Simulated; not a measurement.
## Formation energy and levels of the substitutional impurity Sc_Al in AlN (F-43m)

Charge states of Sc_Al in AlN (F-43m), set against the band edges. Model: a cell of 54 host atoms with 1 Al taken out and 1 Sc put in.

Calculated with an electronic-structure code; place-levels on r2SCAN runs: charge-transition levels and formation energies with image-charge correction and potential alignment at the atomic sites; PAW set soft_1.

### 1. The starting structure

The cell holds 54 atoms: 26 Al, 27 N and 1 Sc. Its edges and angles: a = 9.269 Å, b = 9.269 Å, c = 9.269 Å, α = 60.0°, β = 60.0°, γ = 60.0°. It derives from AlN (space group F-43m). Nearest the centre at fractional (0.333, 0.667, 0.667): Sc35 at 0.00 Å, N34 at 1.89 Å, N30 at 1.89 Å, N18 at 1.89 Å, N36 at 1.89 Å, Al23 at 3.09 Å, Al31 at 3.09 Å, Al5 at 3.09 Å.

Structure file:

```xyz
54
Lattice="0.0000 6.5542 6.5542 6.5542 0.0000 6.5542 6.5542 6.5542 0.0000" Properties=species:S:1:pos:R:3 pbc="T T T"
Al    0.0000    0.0000    0.0000
N     1.0924    1.0924    1.0924
Al    2.1847    2.1847    0.0000
N     3.2771    3.2771    1.0924
Al    4.3695    4.3695    0.0000
N     5.4618    5.4618    1.0924
Al    2.1847    0.0000    2.1847
N     3.2771    1.0924    3.2771
Al    4.3695    2.1847    2.1847
N     5.4618    3.2771    3.2771
Al    6.5542    4.3695    2.1847
N     7.6466    5.4618    3.2771
Al    4.3695    0.0000    4.3695
N     5.4618    1.0924    5.4618
Al    6.5542    2.1847    4.3695
N     7.6466    3.2771    5.4618
Al    8.7389    4.3695    4.3695
N     9.8313    5.4618    5.4618
Al    0.0000    2.1847    2.1847
N     1.0924    3.2771    3.2771
Al    2.1847    4.3695    2.1847
N     3.2771    5.4618    3.2771
Al    4.3695    6.5542    2.1847
N     5.4618    7.6466    3.2771
Al    2.1847    2.1847    4.3695
N     3.2771    3.2771    5.4618
Al    4.3695    4.3695    4.3695
N     5.4618    5.4618    5.4618
Al    6.5542    6.5542    4.3695
N     7.6466    7.6466    5.4618
Al    4.3695    2.1847    6.5542
N     5.4618    3.2771    7.6466
Al    6.5542    4.3695    6.5542
N     7.6466    5.4618    7.6466
Sc    8.7389    6.5542    6.5542
N     9.8313    7.6466    7.6466
Al    0.0000    4.3695    4.3695
N     1.0924    5.4618    5.4618
Al    2.1847    6.5542    4.3695
N     3.2771    7.6466    5.4618
Al    4.3695    8.7389    4.3695
N     5.4618    9.8313    5.4618
Al    2.1847    4.3695    6.5542
N     3.2771    5.4618    7.6466
Al    4.3695    6.5542    6.5542
N     5.4618    7.6466    7.6466
Al    6.5542    8.7389    6.5542
N     7.6466    9.8313    7.6466
Al    4.3695    4.3695    8.7389
N     5.4618    5.4618    9.8313
Al    6.5542    6.5542    8.7389
N     7.6466    7.6466    9.8313
Al    8.7389    8.7389    8.7389
N     9.8313    9.8313    9.8313
```

The host's dielectric constants go in as inputs: 4.64 for the electrons alone, 8.51 with the ions, computed on the host (DFPT, PBEsol, on the r2SCAN cell), and a cell off the functional's own equilibrium shifts the ionic part.

The cell's shortest repeat is 9.3 Å.

### 2. Charge states

A transition level is the Fermi level at which two charge states cost the same, so each charge needs its own total energy, at its own relaxed structure.

Random displacements of about 0.05 Å break the site symmetry at the start, so that the relaxation can reach a distorted minimum if there is one. Forces are taken at one point at (¼, ¼, ¼). The cell holds 1 electron more than the neutral one, with a uniform background that keeps it neutral on the whole. The electron count is odd, so at least one spin is unpaired; this run locks the moment at 1 μB.

The sampling was tested on the host first: at the k-points planned (1x1x1 shifted 0.25 0.25 0.25) its energy lies 0.045 eV an atom from the dense-mesh value, so the final energies take a denser sampling.

One state's input; the others differ in charge, spin, start and seed, and in occupations where the table says so.

qm1_M1.relax/input.yaml reads:

```yaml
crystal:
  lattice:
    - [0.0, 6.55418986, 6.55418986]
    - [6.55418986, 0.0, 6.55418986]
    - [6.55418986, 6.55418986, 0.0]
  atoms:
    - { symbol: Al, position: [0.0, 0.0, 0.0] }
    - { symbol: "N", position: [0.08333333, 0.08333333, 0.08333333] }
    - { symbol: Al, position: [0.0, 0.0, 0.33333333] }
    - { symbol: "N", position: [0.08333333, 0.08333333, 0.41666667] }
    - { symbol: Al, position: [0.0, 0.0, 0.66666667] }
    - { symbol: "N", position: [0.08333333, 0.08333333, 0.75] }
    - { symbol: Al, position: [0.0, 0.33333333, 0.0] }
    - { symbol: "N", position: [0.08333333, 0.41666667, 0.08333333] }
    - { symbol: Al, position: [0.0, 0.33333333, 0.33333333] }
    - { symbol: "N", position: [0.08333333, 0.41666667, 0.41666667] }
    - { symbol: Al, position: [0.0, 0.33333333, 0.66666667] }
    - { symbol: "N", position: [0.08333333, 0.41666667, 0.75] }
    - { symbol: Al, position: [0.0, 0.66666667, 0.0] }
    - { symbol: "N", position: [0.08333333, 0.75, 0.08333333] }
    - { symbol: Al, position: [0.0, 0.66666667, 0.33333333] }
    - { symbol: "N", position: [0.08333333, 0.75, 0.41666667] }
    - { symbol: Al, position: [0.0, 0.66666667, 0.66666667] }
    - { symbol: "N", position: [0.08333333, 0.75, 0.75] }
    - { symbol: Al, position: [0.33333333, 0.0, 0.0] }
    - { symbol: "N", position: [0.41666667, 0.08333333, 0.08333333] }
    - { symbol: Al, position: [0.33333333, 0.0, 0.33333333] }
    - { symbol: "N", position: [0.41666667, 0.08333333, 0.41666667] }
    - { symbol: Al, position: [0.33333333, 0.0, 0.66666667] }
    - { symbol: "N", position: [0.41666667, 0.08333333, 0.75] }
    - { symbol: Al, position: [0.33333333, 0.33333333, 0.0] }
    - { symbol: "N", position: [0.41666667, 0.41666667, 0.08333333] }
    - { symbol: Al, position: [0.33333333, 0.33333333, 0.33333333] }
    - { symbol: "N", position: [0.41666667, 0.41666667, 0.41666667] }
    - { symbol: Al, position: [0.33333333, 0.33333333, 0.66666667] }
    - { symbol: "N", position: [0.41666667, 0.41666667, 0.75] }
    - { symbol: Al, position: [0.33333333, 0.66666667, 0.0] }
    - { symbol: "N", position: [0.41666667, 0.75, 0.08333333] }
    - { symbol: Al, position: [0.33333333, 0.66666667, 0.33333333] }
    - { symbol: "N", position: [0.41666667, 0.75, 0.41666667] }
    - { symbol: Sc, position: [0.33333333, 0.66666667, 0.66666667], spin: 1.0 }
    - { symbol: "N", position: [0.41666667, 0.75, 0.75] }
    - { symbol: Al, position: [0.66666667, 0.0, 0.0] }
    - { symbol: "N", position: [0.75, 0.08333333, 0.08333333] }
    - { symbol: Al, position: [0.66666667, 0.0, 0.33333333] }
    - { symbol: "N", position: [0.75, 0.08333333, 0.41666667] }
    - { symbol: Al, position: [0.66666667, 0.0, 0.66666667] }
    - { symbol: "N", position: [0.75, 0.08333333, 0.75] }
    - { symbol: Al, position: [0.66666667, 0.33333333, 0.0] }
    - { symbol: "N", position: [0.75, 0.41666667, 0.08333333] }
    - { symbol: Al, position: [0.66666667, 0.33333333, 0.33333333] }
    - { symbol: "N", position: [0.75, 0.41666667, 0.41666667] }
    - { symbol: Al, position: [0.66666667, 0.33333333, 0.66666667] }
    - { symbol: "N", position: [0.75, 0.41666667, 0.75] }
    - { symbol: Al, position: [0.66666667, 0.66666667, 0.0] }
    - { symbol: "N", position: [0.75, 0.75, 0.08333333] }
    - { symbol: Al, position: [0.66666667, 0.66666667, 0.33333333] }
    - { symbol: "N", position: [0.75, 0.75, 0.41666667] }
    - { symbol: Al, position: [0.66666667, 0.66666667, 0.66666667] }
    - { symbol: "N", position: [0.75, 0.75, 0.75] }
  host:
    repeats: [3, 3, 3]
    atoms:
      - { symbol: Al, position: [0.0, 0.0, 0.0] }
      - { symbol: "N", position: [0.25, 0.25, 0.25] }
total_charge: -1
basis:
  ecutwfc: 500
  xc_grid: 2
hamiltonian:
  xc: r2scan
  pseudopotentials: { kind: paw, paw: { folder: soft_1 } }
kpoints:
  mp_grid: { grid: [1, 1, 1], shift: [0.25, 0.25, 0.25] }
magnetization:
  spin_polarized: true
  initial_magnetization: 1
  spin_locking: { lock_magnetization: hard }
scf:
  occupations: { method: fixed }
  max_iter: 80
output:
  forces: true
  charged_corrections:
    epsilon: 4.64
    static_epsilon: 8.51
    defect_position: [0.333333, 0.666667, 0.666667]
relax:
  f_tol: 0.02
  max_steps: 80
  random_displacement: { amplitude: 0.05, seed: 9317 }
checkpoint:
  write: "../qm1_M1.relax.run"
  compress: false
  write_wavefunctions: true
  write_every: 100000
```

Launch:

```
dft run input.yaml --threads 4 --pin off --max-ram 7536MiB --backend cpu --events-out ev --progress --plain --runs-dir out
```

The relaxed structure is kept and the sampling changed to a 2×2×2 shifted mesh.

The run of this state that the levels use, under r2SCAN:

qm1_M1.point/input.yaml reads:

```yaml
crystal:
  checkpoint: "../qm1_M1.relax.run"
  host: checkpoint
total_charge: -1
basis:
  ecutwfc: 500
  xc_grid: 2
hamiltonian:
  xc: r2scan
  pseudopotentials: { kind: paw, paw: { folder: soft_1 } }
kpoints:
  mp_grid: { grid: [2, 2, 2], shift: [0.5, 0.5, 0.5] }
magnetization:
  spin_polarized: true
  initial_magnetization: 1
  spin_locking: { lock_magnetization: hard }
scf:
  occupations: { method: fermi_dirac, width: 0.01 }
  max_iter: 80
output:
  forces: true
  eigenvalues: true
  charged_corrections:
    epsilon: 4.64
    static_epsilon: 8.51
    defect_position: [0.333333, 0.666667, 0.666667]
  eigenstates: { localisation: true }
  populations: true
  efg: {}
  band_densities: [{ bands: [v1, v1] }, { bands: [c1, c1] }]
  write_density: true
  write_potential: true
  volumetric_format: npy
checkpoint:
  read: "../qm1_M1.relax.run"
  write: "../qm1_M1.point.run"
  compress: false
  write_wavefunctions: false
  write_every: 100000
```

Relaxations under r2SCAN at one point at (¼, ¼, ¼); times on 4 threads of Arm Neoverse V1, shared host:

| charge | moment (μB) | occupations | outcome | steps | largest displacement against the far atoms (Å) | time |
| --- | --- | --- | --- | --- | --- | --- |
| −1 | 1 | fixed | converged | 12 | 0.18 | 4.3 min |
| 0 | 0 | fixed | converged | 6 | 0.14 | 51 s |

Single points under r2SCAN at a 2×2×2 shifted mesh; times on 4 threads of Arm Neoverse V1, shared host:

| charge | moment (μB) | occupations | outcome | time |
| --- | --- | --- | --- | --- |
| −1 | 1 | fermi-dirac | converged | 2.2 min |
| 0 | 0 | fermi-dirac | converged | 43 s |

Distances (Å) from Sc35 to the nearest atoms after relaxation with r2SCAN:

| charge | moment (μB) | 1. | 2. | 3. | 4. | 5. | 6. |
| --- | --- | --- | --- | --- | --- | --- | --- |
| −1 | 1 | N 2.04 | N 2.04 | N 2.04 | N 2.12 | Al 2.96 | Al 2.96 |
| 0 | 0 | N 2.03 | N 2.03 | N 2.03 | N 2.04 | Al 3.11 | Al 3.11 |

### 3. Placing the levels, r2SCAN

A charged cell interacts with its images and the background, and its potential has another zero than the host's. place-levels removes the first by a point-charge model, screened by the static dielectric constant since the ions have relaxed around the charge, and the second by comparing potentials at atoms far from the defect.

The host is a run of the defect-free crystal in the same cutoffs, grids and k-points, so that basis and sampling errors cancel in part in the differences. The host is run in a cell of 2 atoms on a matching mesh. Its band edges are searched through the zone by a band path, so the gap is smaller than, or equal to, that on the mesh. Chemical potentials are energies per atom of Al (fcc) and Sc (hcp), run with the same functional and cutoff.

levels.point.yaml reads:

```yaml
host:
  run: host.point.run
states: [qm1_M1.point.run, q0.point.run]
geometry_from:
  qm1_M1.point.run: qm1_M1.relax.run
  q0.point.run: q0.relax.run
  host.point.run: host.relax.run
chemical_potentials:
  Al:
    energy: -540.418346
    dataset: <sha256 of the dataset>
  Sc:
    energy: -2140.560492
    dataset: <sha256 of the dataset>
epsilon: 4.64
static_epsilon: 8.51
vertical:
  - { from: qm1_M1.point.run, to: qm1_M1.point_neutral.run }
```

Launch:

```
dft place-levels levels.point.yaml -- --threads 4 --pin off --max-ram 7536MiB
```

Numbers of over 12 decimals in the logs are rounded to 6 here.

The program printed:

```text
[... repeated set-up lines and file paths are left out, and long positions are rounded to six places ...]
(0/-1) 4.562 eV above the valence edge, in the conduction band
formation energy of charge 0: +0.407 eV with the Fermi level at the valence edge
formation energy of charge -1: +4.968 eV with the Fermi level at the valence edge
vertical -1 to 0: no energy, since no alignment is typed
  the change from vertical[0].from (qm1_M1.point.run) to vertical[0].to (qm1_M1.point_neutral.run): by its potential at epsilon 4.64 it stands at 0.275 0.606 0.607, with an rms radius of about 2.2 Å (1.3 1.3 1.3 Å across the planes of the cell's vectors); [...]
  edges by r2scan, gap 3.918 eV; the host is sampled to repeats of 18.54 Å
  the defect's cells are sampled to repeats of 18.54 Å, like sampling
  charge 0: +0.000 eV for its dipole among its images, +0.000 omitted
  charge -1: -26656.3074 eV with its correction of +0.002 eV, at epsilon 8.51, aligned at sites: +0.2937 eV, mean over 19 atomic sites at or beyond 4.63 Å from the host's site at [0.3332, 0.6666, 0.6666] by the defect at [0.3333, 0.6667, 0.6667], with [...]
  of states[1] (q0.point.run): its alignment with the host at atomic sites is doubtful: the mean over the far sites moves by +0.1131 eV from their farther parts to their nearer, more than 0.05 eV. [...]
  of states[0] (qm1_M1.point.run): its alignment with the host at atomic sites is doubtful: the mean over the far sites moves by +0.1758 eV from their farther parts to their nearer, more than 0.05 eV. [...]
  of vertical[0].from (qm1_M1.point.run): stability_check_not_made
```

Wall time 0.21 s (4 threads of Arm Neoverse V1, shared host).

Levels between the charges placed, in eV above the valence top:

|  | gap (eV) | (0/−1) |
| --- | --- | --- |
| r2SCAN | 3.92 | 4.56 |

Corrections by state:

| charge | moment (μB) | image terms and alignment (eV) | band filling (eV) | ε used | over the lowest of its charge, as the program ranks them, band filling apart (eV) |
| --- | --- | --- | --- | --- | --- |
| 0 | 0.0 | 0.000 | - | - | 0.000 |
| −1 | 1.0 | 0.002 | - | 8.51 | 0.000 |

The charged structures listed were also run neutral, and place-levels reads from each pair, by the potential or the spins, how wide the charge is by which they differ; that can be the carrier of either run.

| charge | rms radius (Å) | spread where it is widest against the cell (Å) | wide from (Å) | reading |
| --- | --- | --- | --- | --- |
| −1 | 2.2 | 1.25 | 1.31 | narrow |

The neutral runs of these pairs need not share the spin of the lowest neutral state, and very wide values only mean spread over the cell.

From the program's caveats on the states, each cut to its opening words:

- charge 0: its alignment with the host at atomic sites is doubtful: the mean over the far sites moves by +0.1131 eV from their farther parts to their nearer, more than [...]
- charge −1 (1 μB): its alignment with the host at atomic sites is doubtful: the mean over the far sites moves by +0.1758 eV from their farther parts to their nearer, more than [...]
- charge −1 (1 μB): the host's ions (past the first shell or, of a walk that freed a part, those that it held) aren't shown at rest: they stand up to 0.068 Å off their sites, 0.52 [...]
- charge −1 (1 μB): flagged: stability check not made

Formation energies (eV), elemental references (Δμ(Al) = 0.00 eV, Δμ(Sc) = 0.00 eV):

| charge | Fermi level at the valence top | at the conduction bottom |
| --- | --- | --- |
| 0 | 0.41 | 0.41 |
| −1 | 4.97 | 1.05 |

### 4. The same at the relaxations' own k-points

The relaxations' own energies give the levels at their sampling, for comparison.

levels.relax_mesh.yaml reads:

```yaml
host:
  run: host.relax.run
states: [qm1_M1.relax.run, q0.relax.run]
chemical_potentials:
  Al:
    energy: -540.418346
    dataset: <sha256 of the dataset>
  Sc:
    energy: -2140.560492
    dataset: <sha256 of the dataset>
```

Launch:

```
dft place-levels levels.relax_mesh.yaml -- --threads 4 --pin off --max-ram 7536MiB
```

The program printed:

```text
(0/-1) 4.443 eV above the valence edge (+4.653 eV without the band-filling correction), in the conduction band
formation energy of charge 0: +0.140 eV with the Fermi level at the valence edge
formation energy of charge -1: +4.583 eV with the Fermi level at the valence edge
  edges by r2scan, gap 3.870 eV; the host is sampled to repeats of 9.27 Å
[... the lines on each state left out ...]
```

Elapsed: 0.08 s, on 4 threads.

Levels between neighbouring charges, in eV above the valence top:

|  | gap (eV) | (0/−1) |
| --- | --- | --- |
| one point at (¼, ¼, ¼) | 3.87 | 4.44 |
| a 2×2×2 shifted mesh | 3.92 | 4.56 |

Going from one point at (¼, ¼, ¼) to a 2×2×2 shifted mesh moves formation energies against the elements by up to 0.38 eV; band-filling terms, which differ between samplings, are in these energies.

### 5. Results

| Item | Value |
| --- | --- |
| gap of the host | 3.92 eV (r2SCAN) |
| level (0/minus 1) | 4.56 eV above the valence top, past the conduction bottom |
| lowest of the charges placed, just above the valence top (0.02 eV) | 0 |
| lowest of the charges placed, just below the conduction bottom (0.02 eV) | 0 |
| lowest formation energy at mid-gap of the charges run, elemental references | 0.41 eV |

What this shows: Of the charges placed (−1 and 0), 0 is the lowest from 0.02 eV above the valence top to 0.02 eV below the conduction bottom, a gap of 3.92 eV. Charges above 0 were not placed, so these runs say nothing of levels that involve them. States placed: 0 at 0 μB; −1 at 1 μB. Other spin states or structures, where not listed, weren't placed. Sc is taken at its element; compounds, which aren't counted here, bound the chemical potentials and would shift these formation energies. Going from one point at (¼, ¼, ¼) to a 2×2×2 shifted mesh moves formation energies against the elements by up to 0.38 eV; band-filling terms, which differ between samplings, are in these energies. The program doubts the alignment of potentials for at least one state, a sign that the cell is small. What this leaves open: r2SCAN makes the gap too small and tends to spread out bound carriers; where a gas molecule sets a chemical potential or the host's formation energy, its binding is uncorrected; force components of up to 0.33 eV/Å remain in a run at the final settings.

[Logs are printed without paths, hosts, clocks, repeated set-up lines and the standing remarks that a program may print on its own settings, such as how far it seeks lower states.]

[Hosts, paths, dates, database ids (printed as entryN), source tags and the programs' standing remarks are cut or masked in the printed files.]

[Where a table of states has a column of steps, it counts the stored structures, which are thinned; the runs took as many ionic steps or more.]

[A defect's name tells the site on which it was built; relaxed atoms can leave that site.]

[For some hosts the program warned that the k-mesh of the response run may be too coarse for force constants and the static dielectric constant; such warnings are not shown here.]
